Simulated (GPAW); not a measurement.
**Magnetic state of MnNi3 from several starts**

Wanted: the moments of MnNi3 and the energy of each order that was tried.

Main program and level: GPAW 26.7.0; RPBE; plane waves with GPAW's PAW setups, scalar-relativistic.

This is a report of a sequence of runs, with most program output left out.

## (1) The structure

It takes space group Pm-3m (No. 221, cubic). Conventional cell: a = 3.593 Å, b = 3.593 Å, c = 3.593 Å, α = 90.00°, β = 90.00°, γ = 90.00°. Mn has 12 Ni at 2.54 Å nearest. Nearest to Ni lie 4 Mn at 2.54 Å and 8 Ni at 2.54 Å. Farther neighbours are not listed.

The settings of this session are not all sound (see the inputs), so it shows what such settings give, not the properties of the crystal.

## (2) Order 1, typed as ferro ++++

The parallel start comes first: it fits the smallest cell, keeps the most symmetry and shows whether parallel moments form.

order1.py reads:

```python
import json
import numpy as np
from ase import Atoms
from ase.parallel import paropen, parprint
from gpaw import GPAW

atoms = Atoms(['Mn', 'Ni', 'Ni', 'Ni'],
    cell=[[3.593, 0.0, 0.0],
         [0.0, 3.593, 0.0],
         [0.0, 0.0, 3.593]],
    scaled_positions=[[0.0, 0.0, 0.0],
         [0.0, 0.5, 0.5],
         [0.5, 0.0, 0.5],
         [0.5, 0.5, 0.0]],
    pbc=True,
    magmoms=[3.5, 1.0, 1.0, 1.0])
atoms.calc = GPAW(mode={'name': 'pw', 'ecut': 280.0},
    xc='RPBE',
    kpts={'size': (8, 8, 8), 'gamma': True},
    occupations={'name': 'fermi-dirac', 'width': 0.15},
    convergence={'density': 1e-05, 'energy': 1e-05},
    maxiter=200,
    txt='order1.txt')
e = atoms.get_potential_energy(force_consistent=True)
res = {'free_energy': e, 'energy_sigma0': atoms.get_potential_energy(), 'fermi_energy': atoms.calc.get_fermi_level()}
res['moments'] = atoms.get_magnetic_moments().tolist()
res['total'] = atoms.get_magnetic_moment()
parprint('site moments (muB):', np.round(res['moments'], 3))
parprint(f"total moment: {res['total']:.3f} muB")
parprint(f'free energy: {e:.6f} eV')
atoms.calc.write('order1.gpw')
with paropen('results.json', 'w') as f:
    json.dump(res, f)
```

The run is started by

```
$ OMP_NUM_THREADS=1 python3 order1.py > order1.log
```

It took 41 s on 1 MPI rank of Arm Neoverse V2, shared host; peak memory 0.17 GiB.

Spin moment in the augmentation sphere by atom:

| atom | spin moment in the augmentation sphere (μB) |
| --- | --- |
| Mn1 | 3.18 |
| Ni2 | 0.51 |
| Ni3 | 0.51 |
| Ni4 | 0.51 |

Numbers from this step:

| Property | Result |
| --- | --- |
| magnetization | 4.677 μB |
| final state | ferromagnetic |

After 15 cycles the largest moment stands at 3.18 μB.

## (3) Start 2: antiferro q=(0,0,1/2) +-+--++-

An opposed order shows whether the pairs that it reverses prefer unlike signs.

The cell is doubled to 8 atoms to hold this order. Its mesh is chosen so that both cells sample the same points.

order2.py reads:

```python
import json
import numpy as np
from ase import Atoms
from ase.parallel import paropen, parprint
from gpaw import GPAW

atoms = Atoms(['Mn', 'Mn', 'Ni', 'Ni', 'Ni', 'Ni', 'Ni', 'Ni'],
    cell=[[3.593, 0.0, 0.0],
         [0.0, 3.593, 0.0],
         [0.0, 0.0, 7.186]],
    scaled_positions=[[0.0, 0.0, 0.0],
         [0.0, 0.0, 0.5],
         [0.0, 0.5, 0.25],
         [0.0, 0.5, 0.75],
         [0.5, 0.0, 0.25],
         [0.5, 0.0, 0.75],
         [0.5, 0.5, 0.0],
         [0.5, 0.5, 0.5]],
    pbc=True,
    magmoms=[3.5, -3.5, 1.0, -1.0, -1.0, 1.0, 1.0, -1.0])
atoms.calc = GPAW(mode={'name': 'pw', 'ecut': 280.0},
    xc='RPBE',
    kpts={'size': (8, 8, 4), 'gamma': True},
    occupations={'name': 'fermi-dirac', 'width': 0.15},
    convergence={'density': 1e-05, 'energy': 1e-05},
    maxiter=200,
    txt='order2.txt')
e = atoms.get_potential_energy(force_consistent=True)
res = {'free_energy': e, 'energy_sigma0': atoms.get_potential_energy(), 'fermi_energy': atoms.calc.get_fermi_level()}
res['moments'] = atoms.get_magnetic_moments().tolist()
res['total'] = atoms.get_magnetic_moment()
parprint('site moments (muB):', np.round(res['moments'], 3))
parprint(f"total moment: {res['total']:.3f} muB")
parprint(f'free energy: {e:.6f} eV')
atoms.calc.write('order2.gpw')
with paropen('results.json', 'w') as f:
    json.dump(res, f)
```

The run is started by

```
$ OMP_NUM_THREADS=1 python3 order2.py > order2.log
```

Elapsed: 5 min, on 1 MPI rank; peak memory 0.3 GiB.

Spin moment in the augmentation sphere by atom:

| atom | spin moment in the augmentation sphere (μB) |
| --- | --- |
| Mn1 | 3.20 |
| Mn2 | -3.20 |
| Ni3 | 0.00 |
| Ni4 | 0.00 |
| Ni5 | 0.00 |
| Ni6 | 0.00 |
| Ni7 | 0.17 |
| Ni8 | -0.17 |

This step gave:

```
magnetization : 0 μB
final state   : antiferromagnetic
```

The moments seeded on 4 Ni atoms fell under 0.15 μB.

It lies 34.8 meV a seeded atom over the first start, and its largest moment is 3.20 μB against 3.18 μB.

## (4) Order 3, typed as antiferro q=(0,0,1/2) +-+-+-+-

The cell is doubled to 8 atoms to hold this order. Its mesh is chosen so that both cells sample the same points.

order3.py is the script of step 3 with these lines changed:

```diff
@@ -19,3 +19,3 @@
     pbc=True,
-    magmoms=[3.5, -3.5, 1.0, -1.0, -1.0, 1.0, 1.0, -1.0])
+    magmoms=[3.5, -3.5, 1.0, -1.0, 1.0, -1.0, 1.0, -1.0])
 atoms.calc = GPAW(mode={'name': 'pw', 'ecut': 280.0},
@@ -26,3 +26,3 @@
     maxiter=200,
-    txt='order2.txt')
+    txt='order3.txt')
 e = atoms.get_potential_energy(force_consistent=True)
@@ -34,3 +34,3 @@
 parprint(f'free energy: {e:.6f} eV')
-atoms.calc.write('order2.gpw')
+atoms.calc.write('order3.gpw')
 with paropen('results.json', 'w') as f:
```

The run is started by

```
$ OMP_NUM_THREADS=1 python3 order3.py > order3.log
```

Wall time 4.5 min (1 MPI rank); peak memory 0.3 GiB.

Spin moment in the augmentation sphere by atom:

| atom | spin moment in the augmentation sphere (μB) |
| --- | --- |
| Mn1 | 3.20 |
| Mn2 | -3.20 |
| Ni3 | 0.00 |
| Ni4 | 0.00 |
| Ni5 | 0.00 |
| Ni6 | 0.00 |
| Ni7 | 0.17 |
| Ni8 | -0.17 |

Read from the output:

```yaml
magnetization: 0 μB
final_state: antiferromagnetic
```

The moments seeded on 4 Ni atoms fell under 0.15 μB.

It lies 34.8 meV a seeded atom over the first start, and its largest moment is 3.20 μB against 3.18 μB.

## (5) Start 4: antiferro q=(1/2,1/2,1/2) +-+-+-+-

Another pattern of signs weighs the neighbour shells otherwise.

The cell is doubled to 8 atoms to hold this order. Its mesh is chosen so that both cells sample the same points.

order4.py reads:

```python
import json
import numpy as np
from ase import Atoms
from ase.parallel import paropen, parprint
from gpaw import GPAW

atoms = Atoms(['Mn', 'Mn', 'Ni', 'Ni', 'Ni', 'Ni', 'Ni', 'Ni'],
    cell=[[7.186, 0.0, 0.0],
         [3.593, 3.593, 0.0],
         [3.593, 0.0, 3.593]],
    scaled_positions=[[0.0, 0.0, 0.0],
         [0.5, 0.0, 0.0],
         [0.5, 0.5, 0.5],
         [0.0, 0.5, 0.5],
         [0.0, 0.0, 0.5],
         [0.5, 0.0, 0.5],
         [0.0, 0.5, 0.0],
         [0.5, 0.5, 0.0]],
    pbc=True,
    magmoms=[3.5, -3.5, 1.0, -1.0, 1.0, -1.0, 1.0, -1.0])
atoms.calc = GPAW(mode={'name': 'pw', 'ecut': 280.0},
    xc='RPBE',
    kpts={'size': (4, 8, 8), 'gamma': True},
    occupations={'name': 'fermi-dirac', 'width': 0.15},
    convergence={'density': 1e-05, 'energy': 1e-05},
    maxiter=200,
    txt='order4.txt')
e = atoms.get_potential_energy(force_consistent=True)
res = {'free_energy': e, 'energy_sigma0': atoms.get_potential_energy(), 'fermi_energy': atoms.calc.get_fermi_level()}
res['moments'] = atoms.get_magnetic_moments().tolist()
res['total'] = atoms.get_magnetic_moment()
parprint('site moments (muB):', np.round(res['moments'], 3))
parprint(f"total moment: {res['total']:.3f} muB")
parprint(f'free energy: {e:.6f} eV')
atoms.calc.write('order4.gpw')
with paropen('results.json', 'w') as f:
    json.dump(res, f)
```

The run is started by

```
$ OMP_NUM_THREADS=1 python3 order4.py > order4.log
```

Elapsed: 7.6 min, on 1 MPI rank; peak memory 0.44 GiB.

This step gave:

| Item | Value |
| --- | --- |
| magnetization | 0 μB |
| final state | antiferromagnetic |
| largest moment | 3.165 μB |

The moments seeded on 6 Ni atoms fell under 0.15 μB.

It lies 49.4 meV a seeded atom over the first start, and its largest moment is 3.17 μB against 3.18 μB.

## (6) Start 5: no spin polarisation

A run without seeds gives the energy of the state without moments.

nospin.py reads:

```python
import json
import numpy as np
from ase import Atoms
from ase.parallel import paropen, parprint
from gpaw import GPAW

atoms = Atoms(['Mn', 'Ni', 'Ni', 'Ni'],
    cell=[[3.593, 0.0, 0.0],
         [0.0, 3.593, 0.0],
         [0.0, 0.0, 3.593]],
    scaled_positions=[[0.0, 0.0, 0.0],
         [0.0, 0.5, 0.5],
         [0.5, 0.0, 0.5],
         [0.5, 0.5, 0.0]],
    pbc=True)
atoms.calc = GPAW(mode={'name': 'pw', 'ecut': 280.0},
    xc='RPBE',
    kpts={'size': (8, 8, 8), 'gamma': True},
    occupations={'name': 'fermi-dirac', 'width': 0.15},
    convergence={'density': 1e-05, 'energy': 1e-05},
    maxiter=200,
    txt='nospin.txt')
e = atoms.get_potential_energy(force_consistent=True)
res = {'free_energy': e, 'energy_sigma0': atoms.get_potential_energy(), 'fermi_energy': atoms.calc.get_fermi_level()}
parprint(f'free energy: {e:.6f} eV')
atoms.calc.write('nospin.gpw')
with paropen('results.json', 'w') as f:
    json.dump(res, f)
```

The run is started by

```
$ OMP_NUM_THREADS=1 python3 nospin.py > nospin.log
```

The job ended after 19 s (1 MPI rank; peak memory 0.15 GiB).

This step gave:

```
final state : non-magnetic (no spin polarisation)
```

It lies 243 meV a seeded atom over the first start.

## (7) The states side by side

These are free energies at a smearing of 0.15 eV, so its entropy term is in the differences. They are divided by the number of seeded atoms, so that cells of unlike size compare. Wavevectors q in the names are fractions of the reciprocal vectors of the first run's cell.

Orders:

| start | final state | typed order kept | energy over the lowest (meV a seeded atom) | largest site moment (μB) | net moment (μB a primitive cell) | mesh matched | CPU time (s) |
| --- | --- | --- | --- | --- | --- | --- | --- |
| ferro ++++ | ferromagnetic | yes | 0 | 3.179 | 4.677 | yes | 40.97 |
| antiferro q=(0,0,1/2) +-+--++- | antiferromagnetic | no | 34.81 | 3.196 | 1.58e-4 | yes | 299.4 |
| antiferro q=(0,0,1/2) +-+-+-+- | antiferromagnetic | no | 34.81 | 3.196 | 0 | yes | 270.8 |
| antiferro q=(1/2,1/2,1/2) +-+-+-+- | antiferromagnetic | no | 49.41 | 3.165 | 0 | yes | 454.6 |
| no spin polarisation | non-magnetic | - | 243.1 | 0 | 0 | yes | 18.51 |

## (8) Results

| Item | Value |
| --- | --- |
| lowest state found | ferromagnetic (typed ferro ++++) |
| largest site moment | 3.18 μB |
| next state | antiferromagnetic, 34.8 meV a seeded atom higher |
| energy gained by spin polarisation | 243 meV a seeded atom |

The lowest state found is ferromagnetic, reached from the start ferro ++++, with moments up to 3.18 μB. The next state costs 35 meV a seeded atom. Forming the largest moments gains far more than ordering them, so they should outlast the ordering temperature. 3 starts left the typed pattern (a sign turned or a seeded moment died), so such an energy belongs to the state reached, not the one typed. Only 5 starts are shown; other collinear patterns, canted and longer-period orders are not.

[Logs and program files are shortened in this print: banners, set-up blocks, solver, clock and traceback lines can be left out without a mark of their own.]

[Logs are printed without paths, hosts, clocks, repeated set-up lines and the standing remarks that a program may print on its own settings, such as how far it seeks lower states.]

[Hosts, paths, dates, database ids (printed as entryN), source tags and the programs' standing remarks are cut or masked in the printed files.]

[Where a cell is said to come from a database of computed structures, the database is the Materials Project.]
